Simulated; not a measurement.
# Meshes and cutoff for the phonons of KCl (Pm-3m), part 2 of 4

Wanted: convergence of the phonons of KCl (Pm-3m) against cost.

DFT LDA, scalar-relativistic, plane waves, PAW; PAW set soft_1.

So far, highest frequency on the path or at a solved wavevector (cm⁻¹): step 3 (the dispersion) 214; step 4 (q mesh 2×2×2) 214. The relaxed cell has a = 3.636 Å (conventional setting).

### Step 6. Another q mesh, k-mesh 12×12×12, q mesh 6×6×6

The q mesh is changed to 6×6×6, to see how far the force constants must reach; the k mesh is 12×12×12, against 8×8×8 in the base run, so that the q mesh divides it.

Input file input.yaml:

```yaml
crystal:
  lattice:
    - [3.6364136643, 0.0, 0.0]
    - [0.0, 3.6364136643, 0.0]
    - [0.0, 0.0, 3.6364136643]
  atoms:
    - { symbol: K, position: [0.0, 0.0, 0.0] }
    - { symbol: Cl, position: [0.5, 0.5, 0.5] }
kpoints:
  mp_grid: { grid: [12, 12, 12] }
hamiltonian:
  xc: lda
  pseudopotentials: { kind: paw, paw: { folder: soft_1 }, xc_functional: pbe }
scf:
  occupations: { method: fixed }
output:
  eigenvalues: true
phonons:
  method: dfpt
  qmesh: [6, 6, 6]
  temperatures: { t_max: 1000, t_step: 50 }
  qpath:
    path:
      - [[0.0, 0.0, 0.0], [0.0, 0.5, 0.0], [0.5, 0.5, 0.0], [0.0, 0.0, 0.0], [0.5, 0.5, 0.5], [0.0, 0.5, 0.0]]
      - [[0.5, 0.5, 0.5], [0.5, 0.5, 0.0]]
    npoints: 10
  non_analytic_term:
    high_frequency_dielectric_tensor: [[2.825, 0.0, 0.0], [0.0, 2.825, 0.0], [0.0, 0.0, 2.825]]
    born_effective_charges:
      - { species: K, tensor: [[1.1838, 0.0, 0.0], [0.0, 1.1838, 0.0], [0.0, 0.0, 1.1838]] }
      - { species: Cl, tensor: [[-1.1838, 0.0, 0.0], [0.0, -1.1838, 0.0], [0.0, 0.0, -1.1838]] }
    source: "zone-centre run at this cell"
```

Run with:

```bash
dft run input.yaml --threads 4 --pin off --max-ram 10240MiB --backend cpu --events-out ev --progress --plain --runs-dir out
```

Numbers of over 12 decimals in the logs are rounded to 6 here.

The program printed:

```text
[...]
Crystal: 2 atoms, lattice volume = 48.086 Å³
Basis set: ecut = 420 eV, 925 PW (Γ), exchange–correlation on 50×50×50 points (8 copies of the dense FFT grid, shifted against one another)
Bands: 12, of which v1, the nominal top of the filled ones, is band 8 counted from 1 (7 counted from 0)
Symmetry: 48 space group operations
k-points: 84 of 1728
[...]
k-point 83: bands = [... 4 lower, -8.0492, 1.4694, 1.4694, 1.4694, 12.2129, 12.2129, 12.2129, 13.6596]
[...]
ASR residual: 1.472e-5 → 0.000e0 eV/Å²; symmetrization residual: 5.199e-7 eV/Å²
  ASR residual per site (eV/Å²): 1.47e-5 4.57e-9
  Γ frequencies (cm⁻¹): 0.00 0.00 0.00 136.06 136.06 136.06
--- Phonons (arbitrary-q DFPT): 20 irreducible q on the 6×6×6 mesh ---
[...]
interpolated dispersion: 63 rows × 6 modes
[...]
[key lines of the parts left out:]
SCF converged after 9 iterations
Free energy (F): -2544.232323 eV
Fermi energy:    3.279766 eV
```

The job ended after 9.3 min (4 threads of Arm Neoverse V2, shared host; peak memory 2.2 GiB).

Frequencies (cm⁻¹) solved at each irreducible wavevector; negative means imaginary. Frequencies by wavevector, by row:

```
q in reciprocal lattice units  star  mode 1  mode 2  mode 3  mode 4  mode 5  mode 6
                        0 0 0     1       0       0       0   136.1   136.1   136.1
                   0 0 0.1667     6    32.1    32.1    72.9   130.7   130.7     211
                   0 0 0.3333     6    62.9    62.9   115.4   115.4   132.7   199.6
                     0 0 -0.5     3      87      87    96.3    96.3   171.8   177.6
              0 0.1667 0.1667    12    42.9    62.8    88.5   125.5   145.2   195.5
              0 0.1667 0.3333    24      65      83   111.1     133   135.7   184.5
                0 0.1667 -0.5    12    85.3    93.7    99.4   117.3   161.3   173.7
              0 0.3333 0.3333    12    72.1    99.8     103   139.2   158.1   161.7
                0 0.3333 -0.5    12    81.9      88   114.3   125.4   160.3   168.8
                  0 -0.5 -0.5     3    80.1    84.9   116.2   116.2   169.1   169.1
         0.1667 0.1667 0.1667     8    69.2    69.2    97.4   140.5   140.5     182
         0.1667 0.1667 0.3333    24      85    85.6   127.7   132.4   134.1   173.6
           0.1667 0.1667 -0.5    12    97.9    98.7   115.2   115.7   153.7   170.3
         0.1667 0.3333 0.3333    24    91.2   105.9     120   134.3   154.9   158.1
           0.1667 0.3333 -0.5    24    96.2   111.8   115.1   125.6   156.6   165.8
             0.1667 -0.5 -0.5     6    95.2   110.2   118.5   118.5   165.9   165.9
         0.3333 0.3333 0.3333     8   113.4   113.4   124.3   149.1   149.1   151.1
           0.3333 0.3333 -0.5    12   115.3   119.2   123.3   142.5   151.2   160.1
             0.3333 -0.5 -0.5     6   118.7   124.2   124.2   141.8   158.3   158.3
               -0.5 -0.5 -0.5     1   128.4   128.4   128.4   153.1   153.1   153.1
```

The mean frequency is 123.4 cm⁻¹, +0.0 cm⁻¹ against the base run, whose k mesh differs too.

### Step 7. Comparing the runs

Times are for 4 threads of Arm Neoverse V2, shared host. Results by setting:

```
no.  q mesh    k-mesh  mean frequency (cm⁻¹)  zero-point energy per atom (meV)  lowest frequency on the path (cm⁻¹)     time  memory (GiB)
  1   2×2×2     8×8×8                  122.6                             22.79                                    0     14 s          0.46
  2   3×3×3     9×9×9                  123.2                             22.92                                    0     31 s          0.74
  3   6×6×6  12×12×12                  123.4                             22.95                                    0  9.3 min           2.2
```

The runs together. Table of phonon density of states by wavenumber; read off at these points; values in 1/cm⁻¹/cell:

```
wavenumber (cm⁻¹)  2×2×2, 8×8×8  3×3×3, 9×9×9  6×6×6, 12×12×12
              1.0             0             0                0
              7.0        8.0e-5        8.0e-5           7.0e-5
             13.0        3.9e-4        3.6e-4           3.5e-4
             19.0        8.6e-4        7.7e-4           7.3e-4
             25.0       0.00173       0.00157          0.00149
             29.0       0.00243       0.00226          0.00219
             35.0       0.00364       0.00337          0.00326
             41.0       0.00516       0.00475          0.00459
             47.0       0.00716        0.0066          0.00639
             53.0       0.00963       0.00892           0.0087
             59.0        0.0127        0.0118           0.0116
             65.0        0.0166        0.0155           0.0152
             71.0        0.0217        0.0205           0.0202
             77.0        0.0296        0.0285           0.0281
             81.0        0.0453        0.0442           0.0437
             87.0        0.0434        0.0427           0.0427
             93.0        0.0452        0.0447           0.0442
             99.0        0.0493        0.0515           0.0511
            105.0        0.0578        0.0586           0.0581
            111.0        0.0663        0.0669           0.0648
            115.0        0.0794        0.0784           0.0793
            117.0        0.0699        0.0661           0.0659
            121.0        0.0813        0.0707           0.0696
            123.0        0.0809        0.0903           0.0988
            129.0        0.0570        0.0652           0.0691
            135.0        0.0578        0.0609           0.0619
            139.0        0.0327        0.0306           0.0320
            145.0        0.0311        0.0329           0.0368
            151.0        0.0421        0.0467           0.0491
            157.0        0.0661        0.0601           0.0559
            163.0        0.0630        0.0598           0.0571
            167.0        0.0716        0.0658           0.0662
            169.0        0.0329        0.0640           0.0438
            175.0        0.0172        0.0187           0.0193
            181.0        0.0129        0.0133           0.0135
            187.0        0.0101        0.0100           0.0101
            191.0       0.00882       0.00866          0.00874
            197.0       0.00709       0.00687          0.00695
            203.0       0.00546       0.00517          0.00527
            209.0       0.00356       0.00327          0.00337
            215.0             0             0                0
```

The runs together, line C_V. Table of C_V by temperature; values in J/mol-atom/K:

```
temperature (K)  2×2×2, 8×8×8  3×3×3, 9×9×9  6×6×6, 12×12×12
              0             0             0                0
             50          10.3          10.2             10.1
            100          19.2          19.2             19.1
            150          22.1          22.1             22.1
            200          23.3          23.3             23.3
            250          23.9          23.9             23.8
            300          24.2          24.2             24.2
            350          24.4          24.4             24.4
            400          24.5          24.5             24.5
            450          24.6          24.6             24.6
            500          24.7          24.7             24.7
            550          24.7          24.7             24.7
            600          24.7          24.7             24.7
            650          24.8          24.8             24.8
            700          24.8          24.8             24.8
            750          24.8          24.8             24.8
            800          24.8          24.8             24.8
            850          24.8          24.8             24.8
            900          24.9          24.9             24.9
            950          24.9          24.9             24.9
           1000          24.9          24.9             24.9
```

### Step 8. Another k mesh, k-mesh 2×2×2, q mesh 2×2×2

The k mesh is changed to 2×2×2 on a small fixed q mesh, to find the coarsest that serves.

input.yaml, the sections that differ from step 6:

```yaml
kpoints:
  mp_grid: { grid: [2, 2, 2] }
phonons:
  method: dfpt
  dielectric: true
  rigid_motions: translations
  qmesh: [2, 2, 2]
  temperatures: { t_max: 1000, t_step: 50 }
  qpath:
    path:
      - [[0.0, 0.0, 0.0], [0.0, 0.5, 0.0], [0.5, 0.5, 0.0], [0.0, 0.0, 0.0], [0.5, 0.5, 0.5], [0.0, 0.5, 0.0]]
      - [[0.5, 0.5, 0.5], [0.5, 0.5, 0.0]]
    npoints: 10
# crystal, hamiltonian, scf, output: as in step 6
```

The program printed:

```text
[...]
Crystal: 2 atoms, lattice volume = 48.086 Å³
Basis set: ecut = 420 eV, 925 PW (Γ), exchange–correlation on 50×50×50 points (8 copies of the dense FFT grid, shifted against one another)
Bands: 12, of which v1, the nominal top of the filled ones, is band 8 counted from 1 (7 counted from 0)
Symmetry: 48 space group operations
k-points: 6 of 8 (irreducible under 8 space group operations)
[...]
SCF iter   1: F=—  HF=-2544.634545 eV  |F-HF|=—  |Δ(HF+E_count)|=         —  Δρ=4.74e-2  dr2=1.68e0  ethr=3.10e-3  ⟨swp⟩=4.2  Hψ=390  notcnv=0  defer=8
[...]
SCF iter   8: F=-2543.911668 eV  HF=-2543.911668 eV  |F-HF|=4.55e-13  |Δ(HF+E_count)|=  6.82e-12  Δρ=6.11e-8  dr2=1.10e-12  ethr=1.00e-12  ⟨swp⟩=8.3  Hψ=469  notcnv=0
SCF 1 converged in 8 iterations: F = -2543.911668 eV  dr2 = 1.10e-12
[...]
DFPT response loops at Γ: preconditioner auto → none (the input reference at scf.mixing.eps_inf says where Resta's filter doesn't serve); β = 0.50; Broyden in place of MSR1
── the response to a field inside a basis, on 6×6×6 k-points: an SCF that follows is theirs, and a resumed run solves both again ──
Bands: 9, of which v1, the nominal top of the filled ones, is band 8 counted from 1 (7 counted from 0)
k-points: 10 of 216
[...]
Eigensolver: Dense (10 Hₖ)
SCF iter   1: F=—  HF=-2544.239941 eV  |F-HF|=—  |Δ(HF+E_count)|=         —  Δρ=5.18e-3  dr2=2.31e-2  ethr=1.00e-1
[...]
SCF iter   5: F=-2544.232383 eV  HF=-2544.232383 eV  |F-HF|=9.00e-9  |Δ(HF+E_count)|=   1.55e-7  Δρ=8.38e-6  dr2=1.91e-8  ethr=1.01e-8
SCF 1 converged in 5 iterations: F = -2544.232383 eV  dr2 = 1.91e-8
[...]
WARN: field response: ε∞ stands inside a basis, on 6×6×6 points; the force constants stand on the 2×2×2 k-mesh, whose period is 8.16 times the interband length at k = (0.0000, 0.0000, 0.0000), direct gap 5.227 eV, under 14: take them and everything formed from them as unconverged, and compare with a denser kpoints.mp_grid
[...]
SCF converged after 8 iterations
Free energy (F): -2543.911668 eV
[...]
Internal energy: -2543.911668 eV  (E = F + TS)
E sigma→0 (E₀):  -2543.911668 eV
Fermi energy:    3.458896 eV
[...]
--- Band table (eV; the first three rows and the last of 6) ---
  k-point 0: bands = [... 4 lower, -7.8249, 3.2115, 3.2115, 3.2115, 8.4386, 9.3134, 9.3134, 14.0648]
  k-point 1: bands = [... 4 lower, -7.5536, 1.0775, 3.1373, 3.1373, 10.8993, 11.4734, 12.1763, 13.1418]
  k-point 2: bands = [... 4 lower, -7.7233, 1.9345, 1.9345, 3.4589, 9.1593, 10.4632, 12.0589, 12.0589]
  k-point 5: bands = [... 4 lower, -8.1091, 1.6102, 1.6102, 1.6102, 12.2392, 12.2392, 12.2392, 13.6809]
--- Phonons (Γ-DFPT): 2 representative perturbations + reference, on 6 of 8 k-points (Σ response iterations 6) ---
  k mesh reduced under 8 symmetry operations, with k and −k counted as one. Each operation leaves every solved perturbation unchanged. A smaller set is not considered because the run solves the response to a homogeneous field
  ASR residual: 5.016e-5 → 0.000e0 eV/Å²; symmetrization residual: 3.613e-6 eV/Å²
  ASR residual per site (eV/Å²): 5.02e-5 1.89e-5
  Γ frequencies (cm⁻¹): 0.00 0.00 0.00 108.28 108.28 108.28
  ε∞ (high-frequency dielectric tensor):
        2.824253    -0.000000     0.000000
       -0.000000     2.824253     0.000000
        0.000000     0.000000     2.824253
  ε⁰ (static dielectric tensor: ions relaxed, cell fixed):
        9.384501    -0.000000     0.000000
       -0.000000     9.384501     0.000000
        0.000000     0.000000     9.384501
  ε⁰ − ε∞ (ionic part):
        6.560248    -0.000000     0.000000
       -0.000000     6.560248     0.000000
        0.000000     0.000000     6.560248
  softest optical mode at Γ: 108.28 cm⁻¹; the repairs (sum rule, projections) moved no ω² at Γ by more than (0.72 cm⁻¹)²
  Born effective charges Z* (e; rows j = field, columns β = displacement):
    site 0:
         1.18221    0.00000    0.00000
        -0.00000    1.18221    0.00000
         0.00000    0.00000    1.18221
    site 1:
        -1.18221   -0.00000    0.00000
         0.00000   -1.18221    0.00000
         0.00000    0.00000   -1.18221
  Z* charge neutrality: 2.137e-3 e pre-enforcement
  solved inside a basis spanned on kpoints, on 6×6×6 k-points, its susceptibility summed on 8×8×8: ε∞ is read to err by 6.9e-3, Z* by 4.7e-2 e (field_mesh: kpoints solves on kpoints); Z* is corrected for what the basis lacks
  optical modes at Γ without the LO–TO term, one row a degenerate level:
      ω (cm⁻¹)  modes    IR ((D/Å)²/amu)
        108.28      3             5.2028
  optical modes at Γ + LO–TO along q̂ = [1.0000, 0.0000, 0.0000]:
      ω (cm⁻¹)  modes    IR ((D/Å)²/amu)
        108.28      2             3.4685
        197.39      1             1.7343
  optical modes at Γ + LO–TO along q̂ = [0.0000, 1.0000, 0.0000]:
      ω (cm⁻¹)  modes    IR ((D/Å)²/amu)
        108.28      2             3.4685
        197.39      1             1.7343
  optical modes at Γ + LO–TO along q̂ = [0.0000, 0.0000, 1.0000]:
      ω (cm⁻¹)  modes    IR ((D/Å)²/amu)
        108.28      2             3.4685
        197.39      1             1.7343
--- Phonons (arbitrary-q DFPT): 4 irreducible q on the 2×2×2 mesh ---
[...]
interpolated dispersion: 63 rows × 6 modes
[...]
zero-point energy: 0.036903 eV/cell   skipped modes (ω ≤ 0): 74, of them read as no rigid motion or as one in doubt: 71 (3.349e-1 modes/cell left out, lowest -86.64 cm⁻¹)   left out of the sums: 5.59e-2 of the cell's modes: C_V's classical limit lies that fraction below 3 k_B per atom; for a crystal, a wire or a layer, F and S can be off by more, and a phonons.interpolated_qmesh denser along its periods is the remedy for the sampling
```

The job ended after 5.2 s (4 threads; peak memory 0.35 GiB; 16 s of CPU time).

The run finished; it serves as a test, and its numbers are not taken as the result.

### Step 9. Another k mesh, k-mesh 4×4×4, q mesh 2×2×2

The k mesh is changed to 4×4×4 on a small fixed q mesh, to find the coarsest that serves.

input.yaml, as its differences from that of step 8:

```diff
@@ -9,3 +9,3 @@
 kpoints:
-  mp_grid: { grid: [2, 2, 2] }
+  mp_grid: { grid: [4, 4, 4] }
 hamiltonian:
```

The program printed:

```text
[...]
Crystal: 2 atoms, lattice volume = 48.086 Å³
Basis set: ecut = 420 eV, 925 PW (Γ), exchange–correlation on 50×50×50 points (8 copies of the dense FFT grid, shifted against one another)
Bands: 12, of which v1, the nominal top of the filled ones, is band 8 counted from 1 (7 counted from 0)
Symmetry: 48 space group operations
k-points: 18 of 64 (irreducible under 8 space group operations, time reversal used)
[...]
SCF iter   1: F=—  HF=-2545.092478 eV  |F-HF|=—  |Δ(HF+E_count)|=         —  Δρ=5.17e-2  dr2=2.08e0  ethr=3.10e-3  ⟨swp⟩=4.2  Hψ=1184  notcnv=0  defer=25
[...]
SCF iter   8: F=-2544.228032 eV  HF=-2544.228032 eV  |F-HF|=8.64e-12  |Δ(HF+E_count)|=  5.32e-10  Δρ=1.77e-7  dr2=1.40e-11  ethr=1.00e-12  ⟨swp⟩=8.9  Hψ=1465  notcnv=0
SCF 1 converged in 8 iterations: F = -2544.228032 eV  dr2 = 1.40e-11
[...]
Bands: 9, of which v1, the nominal top of the filled ones, is band 8 counted from 1 (7 counted from 0)
k-points: 10 of 216
[...]
Eigensolver: Dense (10 Hₖ)
SCF iter   1: F=—  HF=-2544.231751 eV  |F-HF|=—  |Δ(HF+E_count)|=         —  Δρ=1.59e-4  dr2=1.90e-5  ethr=1.00e-1
[...]
SCF iter   4: F=-2544.231745 eV  HF=-2544.231745 eV  |F-HF|=9.91e-11  |Δ(HF+E_count)|=   2.04e-8  Δρ=3.17e-6  dr2=1.77e-9  ethr=9.69e-10
SCF 1 converged in 4 iterations: F = -2544.231745 eV  dr2 = 1.77e-9
[...]
SCF converged after 8 iterations
Free energy (F): -2544.228032 eV
[...]
Internal energy: -2544.228032 eV  (E = F + TS)
E sigma→0 (E₀):  -2544.228032 eV
Fermi energy:    3.284800 eV
[...]
--- Band table (eV; the first three rows and the last of 18) ---
  k-point 0: bands = [... 4 lower, -7.7660, 3.0461, 3.0461, 3.0461, 8.4018, 9.3086, 9.3086, 14.0874]
  k-point 1: bands = [... 4 lower, -7.6777, 1.8501, 3.0115, 3.0115, 9.7514, 9.8797, 10.8167, 13.9510]
  k-point 2: bands = [... 4 lower, -7.5627, 0.9546, 2.9736, 2.9736, 10.9268, 11.4310, 12.1299, 13.0719]
  k-point 17: bands = [... 4 lower, -8.0510, 1.4733, 1.4733, 1.4733, 12.2136, 12.2136, 12.2136, 13.6601]
[...]
ASR residual: 1.814e-4 → 0.000e0 eV/Å²; symmetrization residual: 1.723e-6 eV/Å²
  ASR residual per site (eV/Å²): 1.81e-4 8.60e-5
  Γ frequencies (cm⁻¹): 0.00 0.00 0.00 135.62 135.62 135.62
  ε∞ (high-frequency dielectric tensor):
        2.823802    -0.000000     0.000000
       -0.000000     2.823802     0.000000
        0.000000     0.000000     2.823802
  ε⁰ (static dielectric tensor: ions relaxed, cell fixed):
        7.006793    -0.000000     0.000000
       -0.000000     7.006793     0.000000
        0.000000     0.000000     7.006793
  ε⁰ − ε∞ (ionic part):
        4.182991    -0.000000     0.000000
       -0.000000     4.182991     0.000000
        0.000000     0.000000     4.182991
[...]
Born effective charges Z* (e; rows j = field, columns β = displacement):
    site 0:
         1.18235    0.00000    0.00000
        -0.00000    1.18235    0.00000
         0.00000    0.00000    1.18235
    site 1:
        -1.18235   -0.00000    0.00000
         0.00000   -1.18235    0.00000
         0.00000    0.00000   -1.18235
  Z* charge neutrality: 2.140e-3 e pre-enforcement
[...]
optical modes at Γ without the LO–TO term, one row a degenerate level:
      ω (cm⁻¹)  modes    IR ((D/Å)²/amu)
        135.62      3             5.2041
  optical modes at Γ + LO–TO along q̂ = [1.0000, 0.0000, 0.0000]:
      ω (cm⁻¹)  modes    IR ((D/Å)²/amu)
        135.62      2             3.4694
        213.64      1             1.7347
  optical modes at Γ + LO–TO along q̂ = [0.0000, 1.0000, 0.0000]:
      ω (cm⁻¹)  modes    IR ((D/Å)²/amu)
        135.62      2             3.4694
        213.64      1             1.7347
  optical modes at Γ + LO–TO along q̂ = [0.0000, 0.0000, 1.0000]:
      ω (cm⁻¹)  modes    IR ((D/Å)²/amu)
        135.62      2             3.4694
        213.64      1             1.7347
--- Phonons (arbitrary-q DFPT): 4 irreducible q on the 2×2×2 mesh ---
[...]
interpolated dispersion: 63 rows × 6 modes
[...]
```

It took 7.5 s on 4 threads; peak memory 0.36 GiB.

The run finished; it serves as a test, and its numbers are not taken as the result.

### Step 10. Another k mesh, k-mesh 6×6×6, q mesh 2×2×2

The k mesh is changed to 6×6×6 on a small fixed q mesh, to find the coarsest that serves.

input.yaml, as its differences from that of step 9:

```diff
@@ -9,3 +9,3 @@
 kpoints:
-  mp_grid: { grid: [4, 4, 4] }
+  mp_grid: { grid: [6, 6, 6] }
 hamiltonian:
```

The program printed:

```text
[...]
Crystal: 2 atoms, lattice volume = 48.086 Å³
Basis set: ecut = 420 eV, 925 PW (Γ), exchange–correlation on 50×50×50 points (8 copies of the dense FFT grid, shifted against one another)
Bands: 12, of which v1, the nominal top of the filled ones, is band 8 counted from 1 (7 counted from 0)
Symmetry: 48 space group operations
k-points: 40 of 216 (irreducible under 8 space group operations, time reversal used)
[...]
optical modes at Γ + LO–TO along q̂ = [0.0000, 1.0000, 0.0000]:
      ω (cm⁻¹)  modes    IR ((D/Å)²/amu)
        136.04      2             3.4696
        213.90      1             1.7348
  optical modes at Γ + LO–TO along q̂ = [0.0000, 0.0000, 1.0000]:
      ω (cm⁻¹)  modes    IR ((D/Å)²/amu)
        136.04      2             3.4696
        213.90      1             1.7348
--- Phonons (arbitrary-q DFPT): 4 irreducible q on the 2×2×2 mesh ---
[...]
interpolated dispersion: 63 rows × 6 modes
[...]
[key lines of the parts left out:]
SCF converged after 8 iterations
Free energy (F): -2544.232212 eV
Fermi energy:    3.279981 eV
```

It took 11 s on 4 threads; peak memory 0.43 GiB; 39 s of CPU time.

The highest optical mode at the zone centre (no LO-TO term) is 136.0 cm⁻¹, -0.0 cm⁻¹ against the base run.

(Continued in part 3 of 4.)

[Logs are printed without paths, hosts, clocks, repeated set-up lines and the standing remarks that a program may print on its own settings, such as how far it seeks lower states.]

[Hosts, paths, dates, database ids (printed as entryN), source tags and the programs' standing remarks are cut or masked in the printed files.]
